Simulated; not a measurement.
# The hydrogen on a lattice site H_F in LiF (Fm-3m) at charge 0

One charge state (0) of a hydrogen on a lattice site in LiF (Fm-3m), run in a cell of 54 host atoms with 1 F taken out and 1 H put in.

Program: an electronic-structure code. Level of theory: plane-wave PAW DFT, PBEsol and HSE06; relaxation and single points of a defect supercell. Results are calculated unless marked as measured.

This is a report of a sequence of runs, with most program output left out.

### Step 1. Starting point

The cell holds 54 atoms: 27 Li, 26 F and 1 H. Its edges and angles: a = 8.499 Å, b = 8.499 Å, c = 8.499 Å, α = 60.0°, β = 60.0°, γ = 60.0°. It derives from LiF (space group Fm-3m). Nearest the centre at fractional (0.500, 0.500, 0.500): H28 at 0.00 Å, Li47 at 2.00 Å, Li45 at 2.00 Å, Li51 at 2.00 Å, Li35 at 2.00 Å, Li33 at 2.00 Å, Li29 at 2.00 Å, F44 at 2.83 Å.

As a file:

```xyz
54
Lattice="0.0000 6.0099 6.0099 6.0099 0.0000 6.0099 6.0099 6.0099 0.0000" Properties=species:S:1:pos:R:3 pbc="T T T"
Li    0.0000    0.0000    0.0000
F     2.0033    2.0033    2.0033
Li    2.0033    2.0033    0.0000
F     4.0066    4.0066    2.0033
Li    4.0066    4.0066    0.0000
F     6.0099    6.0099    2.0033
Li    2.0033    0.0000    2.0033
F     4.0066    2.0033    4.0066
Li    4.0066    2.0033    2.0033
F     6.0099    4.0066    4.0066
Li    6.0099    4.0066    2.0033
F     8.0132    6.0099    4.0066
Li    4.0066    0.0000    4.0066
F     6.0099    2.0033    6.0099
Li    6.0099    2.0033    4.0066
F     8.0132    4.0066    6.0099
Li    8.0132    4.0066    4.0066
F    10.0165    6.0099    6.0099
Li    0.0000    2.0033    2.0033
F     2.0033    4.0066    4.0066
Li    2.0033    4.0066    2.0033
F     4.0066    6.0099    4.0066
Li    4.0066    6.0099    2.0033
F     6.0099    8.0132    4.0066
Li    2.0033    2.0033    4.0066
F     4.0066    4.0066    6.0099
Li    4.0066    4.0066    4.0066
H     6.0099    6.0099    6.0099
Li    6.0099    6.0099    4.0066
F     8.0132    8.0132    6.0099
Li    4.0066    2.0033    6.0099
F     6.0099    4.0066    8.0132
Li    6.0099    4.0066    6.0099
F     8.0132    6.0099    8.0132
Li    8.0132    6.0099    6.0099
F    10.0165    8.0132    8.0132
Li    0.0000    4.0066    4.0066
F     2.0033    6.0099    6.0099
Li    2.0033    6.0099    4.0066
F     4.0066    8.0132    6.0099
Li    4.0066    8.0132    4.0066
F     6.0099   10.0165    6.0099
Li    2.0033    4.0066    6.0099
F     4.0066    6.0099    8.0132
Li    4.0066    6.0099    6.0099
F     6.0099    8.0132    8.0132
Li    6.0099    8.0132    6.0099
F     8.0132   10.0165    8.0132
Li    4.0066    4.0066    8.0132
F     6.0099    6.0099   10.0165
Li    6.0099    6.0099    8.0132
F     8.0132    8.0132   10.0165
Li    8.0132    8.0132    8.0132
F    10.0165   10.0165   10.0165
```

Screening for the image-charge correction: ε∞ = 2.09, ε0 = 9.46, from a response run on this crystal (DFPT, PBEsol) at that run's own cell.

The cell's shortest repeat is 8.5 Å.

### Step 2. Relaxation, PBEsol

Each atom starts 0.05 Å or so off its site in a random direction: a symmetric start keeps its symmetry, and would miss off-centre moves and Jahn–Teller distortions. Forces are taken at one point at (¼, ¼, ¼).

File q0.relax/input.yaml:

```yaml
crystal:
  lattice:
    - [0.0, 2.00329385, 2.00329385]
    - [2.00329385, 0.0, 2.00329385]
    - [2.00329385, 2.00329385, 0.0]
  atoms:
    - { symbol: Li, position: [0.0, 0.0, 0.0] }
    - { symbol: F, position: [0.5, 0.5, 0.5] }
  supercell: [3, 3, 3]
  defects: [{ substitution: { at: 27, symbol: H } }]
basis:
  ecutwfc: 420
  xc_grid: 2
hamiltonian:
  xc: pbesol
  pseudopotentials: { kind: paw, paw: { folder: soft_1 }, xc_functional: pbe }
kpoints:
  mp_grid: { grid: [1, 1, 1], shift: [0.25, 0.25, 0.25] }
scf:
  occupations: { method: fixed }
  max_iter: 80
output:
  forces: true
  charged_corrections:
    epsilon: 2.09
    static_epsilon: 9.46
    defect_position: [0.5, 0.5, 0.5]
relax:
  f_tol: 0.02
  max_steps: 60
  random_displacement: { amplitude: 0.05, seed: 3659 }
checkpoint:
  write: "../q0.relax.run"
  compress: false
  write_wavefunctions: true
  write_every: 100000
```

Launch:

```bash
dft run input.yaml --threads 4 --pin off --max-ram 14131MiB --backend cpu --events-out ev --progress --plain --runs-dir out
```

It took 14 s on 4 threads of Arm Neoverse V1, shared host; peak memory 0.77 GiB.

The steps of the relaxation:

```tsv
step	energy less that of the first step (eV)	largest force component (eV/Å)
1	0.0000	0.3828
2	-0.1552	0.2384
3	-0.2913	0.0108
4	-0.2913	0.0108
```

The atoms that moved most (Å, from the sites as typed, ahead of the random displacement, the mean shift of all atoms taken out):

```tsv
atom	dx	dy	dz	length
Li35	0.011	0.000	-0.001	0.011
Li33	0.000	-0.010	-0.002	0.010
Li29	0.000	0.001	-0.010	0.010
Li45	-0.009	-0.001	0.001	0.009
Li47	0.001	0.008	0.000	0.008
Li51	0.001	0.000	0.008	0.008
```

The largest force component ends at 0.0108 eV/Å, within the tolerance of 0.02 eV/Å. The energy fell by 0.29 eV, counted from the randomly displaced start.

Neighbours of H28 at the end:

```tsv
atom	distance (Å)
Li51	2.012
Li47	2.012
Li35	2.013
Li29	2.013
Li33	2.013
Li45	2.014
F12	2.834
F16	2.834
F10	2.834
F32	2.834
F30	2.834
F34	2.835
F24	2.835
F22	2.835
F26	2.835
F46	2.836
```

### Step 3. Relaxing the atoms, HSE06

A change of functional changes the forces, most of all where a carrier localises, so the structure is relaxed again under HSE06.

The sampling is now the zone centre alone.

File q0.hrelax/input.yaml:

```yaml
crystal:
  checkpoint: "../q0.relax.run"
  host: checkpoint
basis:
  ecutwfc: 420
  xc_grid: 2
hamiltonian:
  xc: hse06
  pseudopotentials: { kind: paw, paw: { folder: soft_1 } }
kpoints:
  mp_grid: { grid: [1, 1, 1] }
scf:
  occupations: { method: fixed }
  max_iter: 80
output:
  forces: true
  charged_corrections:
    epsilon: 2.09
    static_epsilon: 9.46
    defect_position: [0.5, 0.5, 0.5]
relax:
  f_tol: 0.03
  max_steps: 40
  escape_saddle: false
checkpoint:
  read: "../q0.relax.run"
  write: "../q0.hrelax.run"
  compress: false
  write_wavefunctions: true
  write_every: 100000
```

Wall time 28 s (4 threads); peak memory 0.91 GiB; 95 s of CPU time.

Hardly anything moved in the relaxation; the energy changed by under 0.2 meV an atom.

The largest force component ends at 0.0265 eV/Å, within the tolerance of 0.03 eV/Å.

### Step 4. Single point

Exact exchange opens the gap and lessens the self-interaction that spreads bound carriers; this run is a single point that starts from the saved hybrid relaxation. This run also reports how far each state near the gap is spread.

File q0.hyb/input.yaml:

```yaml
crystal:
  checkpoint: "../q0.hrelax.run"
  host: checkpoint
basis:
  ecutwfc: 420
  xc_grid: 2
hamiltonian:
  xc: hse06
  pseudopotentials: { kind: paw, paw: { folder: soft_1 } }
kpoints:
  mp_grid: { grid: [1, 1, 1] }
scf:
  occupations: { method: fixed }
  max_iter: 80
output:
  forces: true
  charged_corrections:
    epsilon: 2.09
    static_epsilon: 9.46
    defect_position: [0.5, 0.5, 0.5]
  eigenvalues: true
  eigenstates: { localisation: true }
  populations: true
checkpoint:
  read: "../q0.hrelax.run"
  write: "../q0.hyb.run"
  compress: false
  write_wavefunctions: false
  write_every: 100000
```

Wall time 22 s (4 threads); peak memory 0.94 GiB.

Under HSE06 at the zone centre alone the largest force component on this structure is 0.03 eV/Å.

States next to the filling edge at the first k-point, on the run's own zero (eigenstates.tsv). The participation number counts the atoms that a state is spread over, of 54; bands count from 0.

```tsv
spin	band	energy (eV)	occupation	participation	largest share on	share
both	126	-0.953	2.00	14.3	F4	0.13
both	127	-0.952	2.00	14.4	F20	0.13
both	128	-0.794	2.00	25.4	F50	0.05
both	129	-0.794	2.00	25.4	F42	0.05
both	130	-0.794	2.00	25.5	F50	0.05
both	131	1.920	2.00	2.1	H28	0.68
both	132	10.962	0.00	51.1	Li1	0.03
both	133	12.006	0.00	27.2	H28	0.10
both	134	12.007	0.00	27.3	H28	0.10
both	135	12.008	0.00	27.0	H28	0.10
both	136	12.406	0.00	33.9	F48	0.04
```

Under HSE06 at the zone centre alone, the highest filled state is spread over 2 of 54 atoms, and the lowest empty one, 9.04 eV above it, is spread over 51 of 54 atoms.

Valence electrons by atom (Löwdin), nearest atoms first, with the excess over far atoms of the same element, which can also hold differences between inequivalent host sites (the log counts sites from 0):

```tsv
atom	distance from the centre (Å)	electrons	excess
H28	0.01	1.583	-
Li29	2.01	2.234	0.025
Li35	2.01	2.234	0.025
Li33	2.01	2.234	0.025
Li47	2.01	2.234	0.025
Li51	2.02	2.234	0.025
Li45	2.02	2.234	0.025
F12	2.83	7.743	0.000
```

### Step 5. Single point

Exact exchange opens the gap and lessens the self-interaction that spreads bound carriers; this run is a single point that starts from the saved hybrid relaxation.

The sampling is now one point at (¼, ¼, ¼).

q0.hybq/input.yaml, as its differences from q0.hyb/input.yaml of step 4:

```diff
@@ -10,3 +10,3 @@
 kpoints:
-  mp_grid: { grid: [1, 1, 1] }
+  mp_grid: { grid: [1, 1, 1], shift: [0.25, 0.25, 0.25] }
 scf:
@@ -21,7 +21,5 @@
   eigenvalues: true
-  eigenstates: { localisation: true }
-  populations: true
 checkpoint:
   read: "../q0.hrelax.run"
-  write: "../q0.hyb.run"
+  write: "../q0.hybq.run"
   compress: false
```

The job ended after 67 s (4 threads; peak memory 1.1 GiB; 3.9 min of CPU time).

Under HSE06 at one point at (¼, ¼, ¼) the largest force component on this structure is 0.02 eV/Å. Filled and empty levels lie 9.13 eV apart, against 7.25 eV under PBEsol at the same k-points.

From the caveats of place-levels on the HSE06 run of this state at one point at (¼, ¼, ¼), each cut to its opening words:

- charge 0: its alignment with the host at atomic sites is doubtful: the cell is too small to show whether the defect's potential has decayed: take a larger one

### Step 6. Results

| Quantity | Value |
| --- | --- |
| charge | 0 |
| total moment | none, the run has no spin polarisation |
| energy gained in the first finished relaxation of this state as set up | 0.29 eV, from the randomly displaced start |
| largest displacement from the ideal sites (PBEsol) | 0.01 Å |
| neighbours of H28 (PBEsol) | Li 2.01, Li 2.01, Li 2.01, Li 2.01, Li 2.01, Li 2.01 Å |
| move of H28 off its site | 0.00 Å |
| highest filled state at the first k-point | spread over 2 of 54 atoms |
| lowest empty state at the first k-point | 9.04 eV above it, spread over 51 of 54 atoms |

At charge 0 the cell relaxes by 0.29 eV from its start (a figure that depends in part on that start) in its first finished relaxation; after the last one (PBEsol) atoms stand up to 0.01 Å from the ideal sites; at the first k-point the highest filled state is spread over 2 of 54 atoms and the lowest empty one lies 9.04 eV above it. place-levels (HSE06) holds charge 0 at 0 μB, and puts (+1/0) at 3.33 eV and (0/−1) at 11.63 eV (with band filling) above the valence top, with a gap of 11.55 eV. The energy fell by 0.291 eV from the randomly displaced start; against the sites as typed, Li35 ends farthest off, by 0.01 Å, once the mean shift is taken out. The forces under HSE06 were under the tolerance (0.03 eV/Å) from the start, so no atom moved. Limits: one k-point off the zone centre stands for the whole zone; the images are only 8.5 Å apart.

[Logs are printed without paths, hosts, clocks, repeated set-up lines and the standing remarks that a program may print on its own settings, such as how far it seeks lower states.]

[Hosts, paths, dates, database ids (printed as entryN), source tags and the programs' standing remarks are cut or masked in the printed files.]

[A defect's name tells the site on which it was built; relaxed atoms can leave that site.]

[For some hosts the program warned that the k-mesh of the response run may be too coarse for force constants and the static dielectric constant; such warnings are not shown here.]
